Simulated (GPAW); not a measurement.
**Cost against accuracy in the optics of NaFeN**

Aim: to see which settings the spectrum of NaFeN depends on, and what each costs.

Program: GPAW 26.7.0. Level of theory: DFT, RPBE, plane-wave PAW (GPAW data sets), scalar-relativistic, RPA, optical limit. Results are calculated unless marked as measured.

Report form: the programs' logs are mostly left out.

## (1) Set-up

It takes space group P6_3mc (No. 186, hexagonal). Conventional cell: a = 2.979 Å, b = 2.979 Å, c = 9.678 Å, α = 90.00°, β = 90.00°, γ = 120.00°. Fe has 3 N at 1.78 Å nearest. Na has 4 N at 2.55 to 2.95 Å and 3 Fe at 2.91 Å and 6 Na at 2.98 Å nearest. Nearest to N lie 3 Fe at 1.78 Å and 4 Na at 2.55 to 2.95 Å. Farther neighbours and most contacts between anions are not listed.

## (2) Ground state

First the ground state: is it a metal or has it a gap?

This step: DFT, RPBE, plane-wave PAW (GPAW data sets), scalar-relativistic, ground state (GPAW 26.7.0).

File gs.py:

```python
from ase import Atoms
from ase.dft.bandgap import bandgap
from gpaw import GPAW, PW, FermiDirac

atoms = Atoms(['Fe', 'Fe', 'Na', 'Na', 'N', 'N'],
              cell=[[2.979198686698, 0.000000000029, 0.000000000000],
                    [-1.489599343374, 2.580061745587, 0.000000000000],
                    [0.000000000000, 0.000000000000, 9.677590760000]],
              scaled_positions=[[0.000000000000, 0.000000000000, 0.018166370000],
                                [0.000000000000, 0.000000000000, 0.518166370000],
                                [0.333333333333, 0.666666666667, 0.260690160000],
                                [0.666666666667, 0.333333333333, 0.760690160000],
                                [0.666666666667, 0.333333333333, 0.065783470000],
                                [0.333333333333, 0.666666666667, 0.565783470000]],
              pbc=[True, True, True])
atoms.set_initial_magnetic_moments([3.0, 3.0, 0.0, 0.0, 0.0, 0.0])
atoms.calc = GPAW(mode=PW(400), xc='RPBE', kpts={'size': (9, 9, 3), 'gamma': True},
                  occupations=FermiDirac(0.05), maxiter=150, txt='gs.txt')
print('energy (eV)', atoms.get_potential_energy())
print('Fermi level (eV)', atoms.calc.get_fermi_level())
print('valence electrons', atoms.calc.get_number_of_electrons())
print('gap (eV)', bandgap(atoms.calc, output=None)[0])
print('direct gap (eV)', bandgap(atoms.calc, direct=True, output=None)[0])
print('moments', atoms.get_magnetic_moments().round(3).tolist())
atoms.calc.write('gs.gpw')
```

Started as:

```
OMP_NUM_THREADS=1 python gs.py
```

Elapsed: 83 s, on 1 thread of Intel Xeon Platinum 8375C at 2.90GHz (Ice Lake), shared host; peak memory 0.2 GiB.

Read-outs, printed or worked out from the files:

```
energy                 : -31.53 eV
Fermi energy           : 6.161 eV
gap on the k-mesh      : 0.3991 eV
direct gap on the mesh : 0.7003 eV
electrons              : 40
```

There is a gap, 0.40 eV on this mesh (points off the mesh can give less), so no carriers' term is needed.

## (3) Bands for the response

The response needs many more empty bands than the density does.

This step: DFT, RPBE, plane-wave PAW (GPAW data sets), scalar-relativistic, bands at fixed density (GPAW 26.7.0).

File nscf.py:

```python
from ase.dft.bandgap import bandgap
from gpaw import GPAW, FermiDirac

calc = GPAW('gs.gpw').fixed_density(kpts={'size': (12, 12, 6), 'gamma': True}, nbands=52, convergence={'bands': 46},
                                    occupations=FermiDirac(0.001), txt='nscf.txt')
print('gap (eV)', bandgap(calc, output=None)[0])
print('direct gap (eV)', bandgap(calc, direct=True, output=None)[0])
print('top band over the Fermi level (eV)', min(calc.get_eigenvalues(kpt=k)[45] for k in range(len(calc.get_ibz_k_points()))) - calc.get_fermi_level())
calc.write('full.gpw', mode='all')
```

Started as:

```
OMP_NUM_THREADS=1 python nscf.py
```

The job ended after 3.8 min (1 thread; peak memory 0.45 GiB).

Numbers from this step:

```
gap on the k-mesh      : 0.3504 eV
direct gap on the mesh : 0.6971 eV
```

## (4) Dielectric function, RPA

Local fields let the induced charge screen the field inside the cell, which as a rule lowers ε, most along directions where the density is uneven.

This step: DFT, RPBE, plane-wave PAW (GPAW data sets), scalar-relativistic, RPA, optical limit (GPAW 26.7.0).

File df.py:

```python
from gpaw.response.df import DielectricFunction

df = DielectricFunction('full.gpw', frequencies={'type': 'nonlinear', 'domega0': 0.03, 'omega2': 8},
                        ecut=50,
                        eta=0.1,
                        nbands=46,
                        txt='df.txt')
for direction in ['x', 'z']:
    df.get_dielectric_function(xc='RPA', direction=direction, filename=f'df_{direction}.csv')
```

Started as:

```
OMP_NUM_THREADS=1 python df.py
```

The job ended after 34 s (1 thread; peak memory 0.37 GiB).

Numbers from this step:

* electronic dielectric constant ε∞, mean over x, y and z (by symmetry where fewer were run): 20.55

The Im ε has structure finer than the step of the table below, so its rows give means over 1 eV, whole bins alone (the curve runs from 0 to 19.4 eV). Peaks (eV: height): E ∥ x 1.7: 43.3; E ∥ z 2.5: 5.54, 4.2: 8.40, 7.0: 3.76.

Sum at mesh points, not converged in k; values under the direct gap are tails of Lorentzian lines. Im ε against photon energy; means over each step:

```tsv
photon energy (eV)	E ∥ x	E ∥ z
1	18.3	0.505
2	32.4	2.61
3	11.6	3.01
4	4.53	5.75
5	2.74	4.08
6	3.13	1.64
7	2.78	3.18
8	2.39	2.57
9	1.01	1.36
10	0.698	0.876
11	1.11	0.874
12	1.22	0.685
13	0.873	0.662
14	0.759	0.607
15	1.04	0.531
16	1.05	0.607
17	0.937	0.738
18	0.630	0.759
```

## (5) Broadening, 0.5 eV

The broadening is typed; it stands in for lifetimes and for the finite mesh, and it sets peak heights.

File df.py:

```python
from gpaw.response.df import DielectricFunction

df = DielectricFunction('full.gpw', frequencies={'type': 'nonlinear', 'domega0': 0.03, 'omega2': 8},
                        ecut=50,
                        eta=0.5,
                        nbands=46,
                        txt='df.txt')
for direction in ['x']:
    df.get_dielectric_function(xc='RPA', direction=direction, filename=f'df_{direction}.csv')
```

Started as:

```
OMP_NUM_THREADS=1 python df.py
```

Run time: 34 s. Hardware: 1 thread; peak memory 0.38 GiB.

Numbers from this step:

- electronic dielectric constant ε∞ along x: 25.56

The runs together. Im ε against photon energy; read off at these points:

```tsv
photon energy (eV)	base run	broadening, 0.5 eV
0.00	0	0
0.50	2.23	5.20
1.00	13.4	14.2
1.50	42.1	24.0
1.70	43.3	25.0
2.00	33.8	23.2
2.50	21.3	17.4
3.00	10.00	11.4
3.50	5.67	7.36
4.00	4.30	5.38
4.50	3.21	4.17
5.00	2.50	3.42
5.50	2.34	3.17
6.00	3.48	3.17
6.50	2.55	2.85
7.00	3.00	2.80
7.50	3.40	2.78
8.00	2.26	2.26
8.50	1.31	1.65
9.00	1.08	1.28
9.50	0.738	1.05
10.00	0.627	0.952
10.50	0.903	1.02
11.00	1.19	1.13
11.50	1.14	1.18
12.00	1.32	1.16
12.50	0.881	1.03
13.00	0.856	0.934
13.50	0.789	0.866
14.00	0.717	0.844
14.50	0.791	0.897
15.00	1.12	0.997
15.50	1.24	1.05
16.00	1.07	0.994
16.50	0.944	0.923
17.00	0.932	0.880
17.50	0.865	0.794
18.00	0.601	0.659
18.50	0.500	0.562
19.00	0.447	0.515
```

ε∞ along x goes from 28.1 to 25.6, at about the same cost with the bands' step included (this step alone took 34 s, against 34 s). The two runs hold different numbers of directions, so their times don't compare closely.

## (6) A changed input

In this try the input is made faulty on purpose, to show what that does.

Edit df.py of step 5 so:

```diff
@@ -4,4 +4,4 @@
                         ecut=50,
-                        eta=0.5,
-                        nbands=46,
+                        eta=0.1,
+                        nbands=106,
                         txt='df.txt')
```

Started as:

```
OMP_NUM_THREADS=1 python df.py
```

It took 1.4 s on 1 thread; peak memory 0.15 GiB.

The run ended with an error.

The fault put into the input: more bands than the ground-state file holds.

The base run's input doesn't have this fault.

## (7) Scissors of 1.5 eV

The gap is opened by hand; the transitions move up and the static response falls.

Edit df.py of step 6 so:

```diff
@@ -5,3 +5,4 @@
                         eta=0.1,
-                        nbands=106,
+                        nbands=46,
+                        eshift=1.5,
                         txt='df.txt')
```

Started as:

```
OMP_NUM_THREADS=1 python df.py
```

It took 37 s on 1 thread; peak memory 0.38 GiB.

Numbers from this step:

* electronic dielectric constant ε∞ along x: 15.72
* main peak of Im epsilon, first axis: 3.188 eV

The runs together. Table of Im ε by photon energy; read off at these points:

```tsv
photon energy (eV)	base run	scissors of 1.5 eV
0.00	0	0
0.50	2.23	0.141
1.00	13.4	0.338
1.50	42.1	0.740
1.70	43.3	1.08
2.00	33.8	2.62
2.50	21.3	13.7
3.00	10.00	42.3
3.18	8.23	43.3
3.50	5.67	34.0
4.00	4.30	21.4
4.50	3.21	10.1
5.00	2.50	5.73
5.50	2.34	4.34
6.00	3.48	3.24
6.50	2.55	2.52
7.00	3.00	2.37
7.50	3.40	3.48
8.00	2.26	2.57
8.50	1.31	3.02
9.00	1.08	3.41
9.50	0.738	2.27
10.00	0.627	1.31
10.50	0.903	1.09
11.00	1.19	0.745
11.50	1.14	0.631
12.00	1.32	0.907
12.50	0.881	1.20
13.00	0.856	1.14
13.50	0.789	1.33
14.00	0.717	0.902
14.50	0.791	0.861
15.00	1.12	0.790
15.50	1.24	0.721
16.00	1.07	0.795
16.50	0.944	1.12
17.00	0.932	1.24
17.50	0.865	1.07
18.00	0.601	0.945
18.50	0.500	0.928
19.00	0.447	0.860
```

ε∞ along x goes from 28.1 to 15.7, at about the same cost with the bands' step included (this step alone took 37 s, against 34 s). The two runs hold different numbers of directions, so their times don't compare closely.

## (8) Coarser mesh, 6×6×6

A change of the response mesh tests the sum over the zone.

This step: DFT, RPBE, plane-wave PAW (GPAW data sets), scalar-relativistic, bands at fixed density (GPAW 26.7.0).

Edit nscf.py of step 3 so:

```diff
@@ -3,3 +3,3 @@
 
-calc = GPAW('gs.gpw').fixed_density(kpts={'size': (12, 12, 6), 'gamma': True}, nbands=52, convergence={'bands': 46},
+calc = GPAW('gs.gpw').fixed_density(kpts={'size': (6, 6, 6), 'gamma': True}, nbands=52, convergence={'bands': 46},
                                     occupations=FermiDirac(0.001), txt='nscf.txt')
```

Started as:

```
OMP_NUM_THREADS=1 python nscf.py
```

Wall time 89 s (1 thread); peak memory 0.26 GiB.

Against step 3 (now k-mesh 6×6×6), the gap on the k-mesh stays at 0.35 eV.

## (9) Dielectric function on the coarser mesh, 6×6×6

The spectrum is a sum over the zone, so the mesh is the first thing to converge.

This step: DFT, RPBE, plane-wave PAW (GPAW data sets), scalar-relativistic, RPA, optical limit (GPAW 26.7.0).

Edit df.py of step 7 so:

```diff
@@ -6,3 +6,2 @@
                         nbands=46,
-                        eshift=1.5,
                         txt='df.txt')
```

Started as:

```
OMP_NUM_THREADS=1 python df.py
```

Wall time 15 s (1 thread); peak memory 0.35 GiB.

Read-outs, printed or worked out from the files:

* electronic dielectric constant ε∞ along x: 28.48

The sum runs over mesh points 0.41 Å⁻¹ apart with no interpolation, so peaks are partly noise of the mesh; over so small a direct gap single mesh points weigh heavily, so ε∞, n and their changes from run to run can be far off.

The Im ε has structure finer than the step of the table below, so its rows give means over 0.5 eV, whole bins alone (the curve runs from 0 to 19.4 eV). Peaks (eV: height): base run 1.70: 43.3; dielectric function on the coarser mesh, 6×6×6 0.72: 20.4, 1.73: 61.4.

The runs together. The Im ε by photon energy; means over each step:

```tsv
photon energy (eV)	base run	dielectric function on the coarser mesh, 6×6×6
0.5	3.15	7.64
1.0	15.8	8.63
1.5	39.6	38.6
2.0	31.9	33.5
2.5	20.6	19.0
3.0	11.0	12.7
3.5	5.75	4.19
4.0	4.51	5.02
4.5	3.37	3.28
5.0	2.73	2.79
5.5	2.55	2.67
6.0	3.54	4.14
6.5	2.60	1.57
7.0	2.86	2.88
7.5	3.34	3.87
8.0	2.34	2.31
8.5	1.33	1.20
9.0	1.03	1.15
9.5	0.757	0.712
10.0	0.648	0.504
10.5	0.891	0.869
11.0	1.16	1.16
11.5	1.21	1.39
12.0	1.29	1.20
12.5	0.966	0.996
13.0	0.886	0.990
13.5	0.784	0.750
14.0	0.733	0.624
14.5	0.830	0.770
15.0	1.06	1.15
15.5	1.20	1.17
16.0	1.05	1.04
16.5	0.927	0.983
17.0	0.943	0.898
17.5	0.852	1.00
18.0	0.608	0.536
18.5	0.492	0.419
19.0	0.441	0.464
```

ε∞ along x goes from 28.1 to 28.5, in 40 % of the base run's time with the bands' step included (this step alone took 15 s, against 34 s). The two runs hold different numbers of directions, so their times don't compare closely.

## (10) The ladder

Missteps, static runs and runs along another axis are left out of this table.

Times include the step that made the bands; memory is that of the last step alone.

Times are for 1 thread of Intel Xeon Platinum 8375C at 2.90GHz (Ice Lake), shared host. Results by setting:

```tsv
no.	run	electronic dielectric constant ε∞ along x	time	memory (GiB)
1	dielectric function, RPA	28.06	4.4 min	0.37
2	broadening, 0.5 eV	25.56	4.4 min	0.38
3	scissors of 1.5 eV	15.72	4.4 min	0.38
4	dielectric function on the coarser mesh, 6×6×6	28.48	1.7 min	0.35
```

## (11) Summary of results

* electronic dielectric constant ε∞, mean over x, y and z (by symmetry where fewer were run) (RPA): 20.5

ε∞, missteps apart, moves most in “scissors of 1.5 eV, E ∥ x” (-44 %), “broadening, 0.5 eV, E ∥ x” (-9 %) and “dielectric function on the coarser mesh, 6×6×6, E ∥ x” (+2 %). On the mesh the gap is 0.35 eV and the least direct gap 0.70 eV, so on this mesh the band edges lie at different points. Across the runs of step 10 the electronic dielectric constant ε∞ along x runs from 15.7 (scissors of 1.5 eV) to 28.5 (dielectric function on the coarser mesh, 6×6×6), while the wall time spans a factor of 2.6. Excitons and phonon-assisted transitions are missing; RPBE gaps are as a rule too small, which pulls the onset down and ε∞ up. The magnetic state comes from one start and need not be the lowest. The curves end at 19 eV, about where the summed bands run out. In this version of GPAW the matrix elements of the optical limit are incomplete, which can lower ε − 1 by up to a tenth where first-row anions or d states rule, and shift it by more in d metals. In the base run the sum runs over mesh points 0.20 Å⁻¹ apart with no interpolation, so peaks are partly noise of the mesh; over so small a direct gap single mesh points weigh heavily, so ε∞, n and their changes from run to run can be far off.

[Machine, clock and banner lines and Python warnings are left out of the logs.]

[Logs are printed without paths, hosts, clocks, repeated set-up lines and the standing remarks that a program may print on its own settings, such as how far it seeks lower states.]

[Hosts, paths, dates, database ids (printed as entryN), source tags and the programs' standing remarks are cut or masked in the printed files.]
